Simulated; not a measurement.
# Where F_O puts its levels in the gap of Al2O3 (R-3c)

Wanted: the transition levels of a substitutional impurity in Al2O3 (R-3c), from a cell of 80 host atoms with 1 O taken out and 1 F put in.

Main program and level: unnamed code; place-levels on PBEsol runs: charge-transition levels and formation energies with image-charge correction and potential alignment at the atomic sites.

**What experiment says.**

For Al2O3, alpha (corundum) (high-purity reference sample), “Multi-petahertz electron interference in Cr:Al2O3 solid-state material” (2018, pmc:5906618) quotes earlier work: band gap (optical band gap of host from absorption) 8.7 eV [literature value quoted for a high-purity sample; optical absorption edge, temperature …].

This is a report of a sequence of runs, with most program output left out.

### 1. The starting structure

The cell holds 80 atoms: 32 Al, 47 O and 1 F. Cell: a = 10.280 Å, b = 10.280 Å, c = 10.280 Å, α = 55.3°, β = 55.3°, γ = 55.3°. It derives from Al2O3 (space group R-3c). Nearest the centre at fractional (0.625, 0.278, 0.472): F49 at 0.00 Å, Al2 at 1.86 Å, Al41 at 1.86 Å, Al53 at 1.97 Å, Al54 at 1.97 Å, O16 at 2.53 Å, O80 at 2.53 Å, O18 at 2.62 Å.

As a file:

The host's dielectric constants go in as inputs: (3.30, 3.30, 3.26) for the electrons alone, (9.72, 9.72, 11.81) with the ions, computed on the host (DFPT, PBEsol).

The cell's shortest repeat is 9.5 Å.

### 2. What was run first

A transition level is the Fermi level at which two charge states cost the same, so each charge needs its own total energy, at its own relaxed structure.

The atoms start from small random displacements, which break the site symmetry. Forces are taken at one point at (¼, ¼, ¼). The cell holds 1 electron fewer than the neutral one, with a uniform background that keeps it neutral on the whole.

One state's input; the others differ in charge, spin, start and seed, and in occupations where the table says so.

Input file qp1.relax/input.yaml:

```yaml
crystal:
  lattice:
    - [2.38693371, 1.37809682, 4.33826903]
    - [-2.38693371, 1.37809682, 4.33826903]
    - [0.0, -2.75619364, 4.33826903]
  atoms:
    - { symbol: Al, position: [0.64792089, 0.64792089, 0.64792089] }
    - { symbol: Al, position: [0.85207911, 0.85207911, 0.85207911] }
    - { symbol: Al, position: [0.14792089, 0.14792089, 0.14792089] }
    - { symbol: Al, position: [0.35207911, 0.35207911, 0.35207911] }
    - { symbol: O, position: [0.44414023, 0.05585977, 0.75] }
    - { symbol: O, position: [0.94414023, 0.25, 0.55585977] }
    - { symbol: O, position: [0.05585977, 0.75, 0.44414023] }
    - { symbol: O, position: [0.75, 0.44414023, 0.05585977] }
    - { symbol: O, position: [0.25, 0.55585977, 0.94414023] }
    - { symbol: O, position: [0.55585977, 0.94414023, 0.25] }
  supercell: [2, 2, 2]
  defects: [{ substitution: { at: 48, symbol: F } }]
total_charge: 1
basis:
  ecutwfc: 420
  xc_grid: 2
hamiltonian:
  xc: pbesol
kpoints:
  mp_grid: { grid: [1, 1, 1], shift: [0.25, 0.25, 0.25] }
scf:
  occupations: { method: fixed }
  max_iter: 60
output:
  forces: true
  charged_corrections: { epsilon: [3.3, 3.3, 3.26], static_epsilon: [9.72, 9.72, 11.81] }
relax:
  f_tol: 0.01
  max_steps: 80
  random_displacement: { seed: 927 }
checkpoint:
  write: "../qp1.relax.run"
  compress: false
  write_wavefunctions: true
  write_every: 100000
```

Launch:

```console
$ dft run input.yaml --threads 2 --pin off --max-ram 3768MiB --backend cpu --events-out ev --progress --plain --runs-dir out
```

The run of this state that the levels use, under PBEsol:

Input file qp1.point/input.yaml:

```yaml
crystal:
  checkpoint: "../qp1.relax.run"
  host: checkpoint
total_charge: 1
basis:
  ecutwfc: 420
  xc_grid: 2
hamiltonian:
  xc: pbesol
kpoints:
  mp_grid: { grid: [1, 1, 1], shift: [0.25, 0.25, 0.25] }
scf:
  occupations: { method: fixed }
  max_iter: 60
output:
  forces: true
  eigenvalues: true
  charged_corrections:
    epsilon: [3.3, 3.3, 3.26]
    static_epsilon: [9.72, 9.72, 11.81]
    defect_position: [0.625, 0.278073, 0.471927]
  eigenstates: { localisation: true }
  populations: true
  band_densities: [{ bands: [v1, v1] }, { bands: [c1, c1] }]
  write_density: true
  write_potential: true
  volumetric_format: npy
checkpoint:
  read: "../qp1.relax.run"
  write: "../qp1.point.run"
  compress: false
  write_wavefunctions: false
  write_every: 100000
```

Relaxations under PBEsol at one point at (¼, ¼, ¼); times on 2 threads of Arm Neoverse V2, shared host:

| charge | moment (μB) | occupations | outcome | steps | largest displacement against the far atoms (Å) | time |
| --- | --- | --- | --- | --- | --- | --- |
| 0 | 1 | fixed | converged | 6 | 0.14 | 2.6 min |
| +1 | 0 | fixed | converged | 5 | 0.14 | 68 s |

Single points under PBEsol at one point at (¼, ¼, ¼); times on 2 threads of Arm Neoverse V2, shared host:

| charge | moment (μB) | occupations | outcome | time |
| --- | --- | --- | --- | --- |
| 0 | 1 | fixed | converged | 45 s |
| +1 | 0 | fixed | converged | 16 s |

Distances (Å) from F49 to the nearest atoms after relaxation with PBEsol:

| charge | moment (μB) | 1. | 2. | 3. | 4. | 5. | 6. |
| --- | --- | --- | --- | --- | --- | --- | --- |
| 0 | 1 | Al 1.94 | Al 1.94 | Al 2.19 | Al 2.19 | O 2.59 | O 2.59 |
| +1 | 0 | Al 1.95 | Al 1.95 | Al 2.18 | Al 2.18 | O 2.58 | O 2.58 |

### 3. Placing the levels, PBEsol

A charged cell interacts with its images and the background, and its potential has another zero than the host's. place-levels removes the first by a point-charge model, screened by the static dielectric constant since the ions have relaxed around the charge, and the second by comparing potentials at atoms far from the defect.

The host is a run of the defect-free crystal in the same cutoffs, grids and k-points, so that basis and sampling errors cancel in part in the differences. The host is run in a cell of 10 atoms on a matching mesh. Its band edges are searched through the zone by a band path, so the gap is smaller than, or equal to, that on the mesh. Chemical potentials are energies per atom of O (O2 molecule) and F (F2 molecule), run with the same functional and cutoff.

Input file levels.point.yaml:

```yaml
host:
  run: host.point.run
states: [q0_M1.point.run, qp1.point.run]
geometry_from:
  q0_M1.point.run: q0_M1.relax.run
  qp1.point.run: qp1.relax.run
  host.point.run: host.relax.run
chemical_potentials:
  O:
    energy: -558.282649
    dataset: "<sha256 of the dataset>"
  F:
    energy: -797.642924
    dataset: <sha256 of the dataset>
```

Launch:

```console
$ dft place-levels levels.point.yaml -- --threads 2 --pin off --max-ram 3768MiB
```

Elapsed: 0.13 s, on 2 threads of Arm Neoverse V2, shared host.

Under PBEsol the gap is 6.03 eV, (+1/0) 5.95 eV.

Levels between the charges placed, in eV above the valence top:

|  | gap (eV) | (+1/0) |
| --- | --- | --- |
| PBEsol | 6.03 | 5.95 |

Corrections by state:

| charge | moment (μB) | image terms and alignment (eV) | band filling (eV) | ε used | over the lowest of its charge, as the program ranks them, band filling apart (eV) |
| --- | --- | --- | --- | --- | --- |
| +1 | 0.0 | 0.221 | - | principal values (9.72, 9.72, 11.81) | 0.000 |
| 0 | 1.0 | 0.000 | - | - | 0.000 |

From the program's caveats on the states, each cut to its opening words:

- charge +1: how wide its charge is, is not read beside other atoms or cores, and a band state would take no correction
- charge 0 (1 μB): flagged: stability check not made

The host's formation energy from the elements is -3.094 eV per atom; it sets how far the chemical potentials can move.

Limit set by the element alone; other compounds of these elements are not counted. Chemical potentials from the elements' reference states: Al 0.00 eV, O -5.16 eV, F 0.00 eV. Formation energy by charge state (Al-rich; gap 6.03 eV):

| charge | at valence top (eV) | at conduction bottom (eV) | correction included (eV) |
| --- | --- | --- | --- |
| +1 | -7.38 | -1.35 | 0.22 |
| 0 | -1.43 | -1.43 | 0.00 |

Fermi level (eV), lowest formation energy (eV) and a bar from the least value:
```
     0.00      -7.38 
     0.55      -6.83 ###
     1.10      -6.28 ######
     1.64      -5.74 ########
     2.19      -5.19 ###########
     2.74      -4.64 ##############
     3.29      -4.09 #################
     3.84      -3.54 ###################
     4.39      -2.99 ######################
     4.93      -2.45 #########################
     5.48      -1.90 ############################
     6.03      -1.43 ##############################
```

Limit set by the element alone; other compounds of these elements are not counted. Chemical potentials from the elements' reference states: O 0.00 eV, Al -7.73 eV, F 0.00 eV. Formation energy by charge state (O-rich; gap 6.03 eV):

| charge | at valence top (eV) | at conduction bottom (eV) | correction included (eV) |
| --- | --- | --- | --- |
| +1 | -2.22 | 3.81 | 0.22 |
| 0 | 3.72 | 3.72 | 0.00 |

```json
{"Fermi level (eV)": "0.00", "lowest formation energy (eV)": "-2.22"}
{"Fermi level (eV)": "0.55", "lowest formation energy (eV)": "-1.67"}
{"Fermi level (eV)": "1.10", "lowest formation energy (eV)": "-1.13"}
{"Fermi level (eV)": "1.64", "lowest formation energy (eV)": "-0.58"}
{"Fermi level (eV)": "2.19", "lowest formation energy (eV)": "-0.03"}
{"Fermi level (eV)": "2.74", "lowest formation energy (eV)": "0.52"}
{"Fermi level (eV)": "3.29", "lowest formation energy (eV)": "1.07"}
{"Fermi level (eV)": "3.84", "lowest formation energy (eV)": "1.62"}
{"Fermi level (eV)": "4.39", "lowest formation energy (eV)": "2.16"}
{"Fermi level (eV)": "4.93", "lowest formation energy (eV)": "2.71"}
{"Fermi level (eV)": "5.48", "lowest formation energy (eV)": "3.26"}
{"Fermi level (eV)": "6.03", "lowest formation energy (eV)": "3.72"}
```

### 4. Levels against the band edges, r2SCAN

r2SCAN on the same structure is run to see how far the result rests on the functional, though not on the errors that semilocal functionals share.

qp1.r2scan/input.yaml, as its differences from qp1.point/input.yaml of step 2:

```diff
@@ -5,6 +5,6 @@
 basis:
-  ecutwfc: 420
+  ecutwfc: 500
   xc_grid: 2
 hamiltonian:
-  xc: pbesol
+  xc: r2scan
 kpoints:
@@ -12,3 +12,3 @@
 scf:
-  occupations: { method: fixed }
+  occupations: { method: fermi_dirac, width: 0.01 }
   max_iter: 60
@@ -28,4 +28,3 @@
 checkpoint:
-  read: "../qp1.relax.run"
-  write: "../qp1.point.run"
+  write: "../qp1.r2scan.run"
   compress: false
```

Elapsed: 48 s, on 2 threads; peak memory 1.7 GiB.

Input file levels.r2scan.yaml:

```yaml
host:
  run: host.r2scan.run
states: [q0_M1.r2scan.run, qp1.r2scan.run]
geometry_from:
  q0_M1.r2scan.run: q0_M1.relax.run
  qp1.r2scan.run: qp1.relax.run
  host.r2scan.run: host.relax.run
chemical_potentials:
  O:
    energy: -565.983079
    dataset: "<sha256 of the dataset>"
  F:
    energy: -806.855705
    dataset: <sha256 of the dataset>
```

Launch:

```console
$ dft place-levels levels.r2scan.yaml -- --threads 2 --pin off --max-ram 3768MiB
```

The job ended after 7.4 s (2 threads).

Under r2SCAN the gap is 7.02 eV, (+1/0) 6.93 eV; the stage before (PBEsol) gave a gap of 6.03 eV and levels within 0.98 eV of these.

### 5. Another choice

In this try the input is made faulty on purpose, to show what that does.

A choice is tested by changing it alone.

levels.try0.yaml is levels.point.yaml with these lines changed:

```diff
+epsilon: 1.0001
+static_epsilon: 1.0001
```

Launch:

```console
$ dft place-levels levels.try0.yaml -- --threads 2 --pin off --max-ram 3768MiB
```

It took 0.12 s on 2 threads of Arm Neoverse V2, shared host.

The change: no screening of the image charge.

Levels in eV above the valence top; the changed ones are not the defect's:

|  | gap (eV) | (+1/0) |
| --- | --- | --- |
| changed | 6.03 | 4.53 |
| as set up | 6.03 | 5.95 |

The largest shift is 1.42 eV.

### 6. What a wrong or other choice does

The levels are placed again with one choice changed, to see how much they rest on it.

levels.try1.yaml is levels.point.yaml with these lines changed:

```diff
+epsilon: [3.3, 3.3, 3.26]
+static_epsilon: [3.3, 3.3, 3.26]
```

Launch:

```console
$ dft place-levels levels.try1.yaml -- --threads 2 --pin off --max-ram 3768MiB
```

Elapsed: 0.12 s, on 2 threads of Arm Neoverse V2, shared host.

The change: the electronic dielectric constant for relaxed ions.

Levels in eV above the valence top; the changed ones are not the defect's:

|  | gap (eV) | (+1/0) |
| --- | --- | --- |
| changed | 6.03 | 5.62 |
| as set up | 6.03 | 5.95 |

The largest shift is 0.32 eV.

### 7. Cost and result

Levels between neighbouring charges, in eV above each run's own valence top:

|  | gap (eV) | (+1/0) | CPU time a state at this stage (restarts are quicker than cold starts) |
| --- | --- | --- | --- |
| PBEsol, (¼, ¼, ¼) | 6.03 | 5.95 | 60 s |
| r2SCAN on PBEsol structures, (¼, ¼, ¼) | 7.02 | 6.93 | 3.2 min |

### 8. Results

| Quantity | Value |
| --- | --- |
| gap of the host | 6.03 eV (PBEsol) |
| level (plus 1/0) | 5.95 eV above the valence top |
| lowest of the charges placed, just above the valence top (0.02 eV) | +1 |
| lowest of the charges placed, just below the conduction bottom (0.02 eV) | 0 |
| lowest formation energy at mid-gap of the charges run, Al-rich | -4.36 eV |
| lowest formation energy at mid-gap of the charges run, O-rich | 0.79 eV |

In words: Of the charges placed (0 and +1), the lowest changes at 5.95 eV (+1/0) above the valence top, in a gap of 6.03 eV. (+1/0) lies nearer to a band edge than the share of the finite-size correction in it (0.22 eV), and that correction holds for a localised charge alone. (+1/0) lies 0.08 eV from a band edge, less than the doubt on such levels. Charges above +1 and below 0 were not placed, so these runs say nothing of levels that involve them. States placed: +1 at 0 μB; 0 at 1 μB. Other spin states or structures, where not listed, weren't placed. F is taken at its element; compounds, which aren't counted here, bound the chemical potentials and would shift these formation energies. The lowest formation energy (Al-rich) is negative across the gap, so the defect would form by itself: these chemical potentials lie beyond what competing compounds allow, or the host is unstable against it. Limits: one k-point off the zone centre stands for the whole zone; PBEsol makes the gap too small and tends to spread out bound carriers; where a gas molecule sets a chemical potential or the host's formation energy, its binding is uncorrected.

Calculation against experiment:

```
                                                                                                 quantity  measured           PBEsol           r2SCAN
band gap (least gap of the host; the measured gap is an optical one, which needn't be the least gap) (eV)       8.7  6.03 (-2.67 eV)  7.02 (-1.68 eV)
```

Measured values from pmc:5906618 (2018).

How well it matches: For the band gap, of the levels listed nearest comes r2SCAN (-1.68 eV, a clear miss) and farthest PBEsol (-2.67 eV, a clear miss). Local and semilocal functionals usually give gaps below the measured ones. An optical gap can lie under the band gap by the exciton's binding. Zero-point and thermal motion shift the measured gap.

[Logs are printed without paths, hosts, clocks, repeated set-up lines and the standing remarks that a program may print on its own settings, such as how far it seeks lower states.]

[Hosts, paths, dates, database ids (printed as entryN), source tags and the programs' standing remarks are cut or masked in the printed files.]

[Where a table of states has a column of steps, it counts the stored structures, which are thinned; the runs took as many ionic steps or more.]

[A defect's name tells the site on which it was built; relaxed atoms can leave that site.]

[For some hosts the program warned that the k-mesh of the response run may be too coarse for force constants and the static dielectric constant; such warnings are not shown here.]
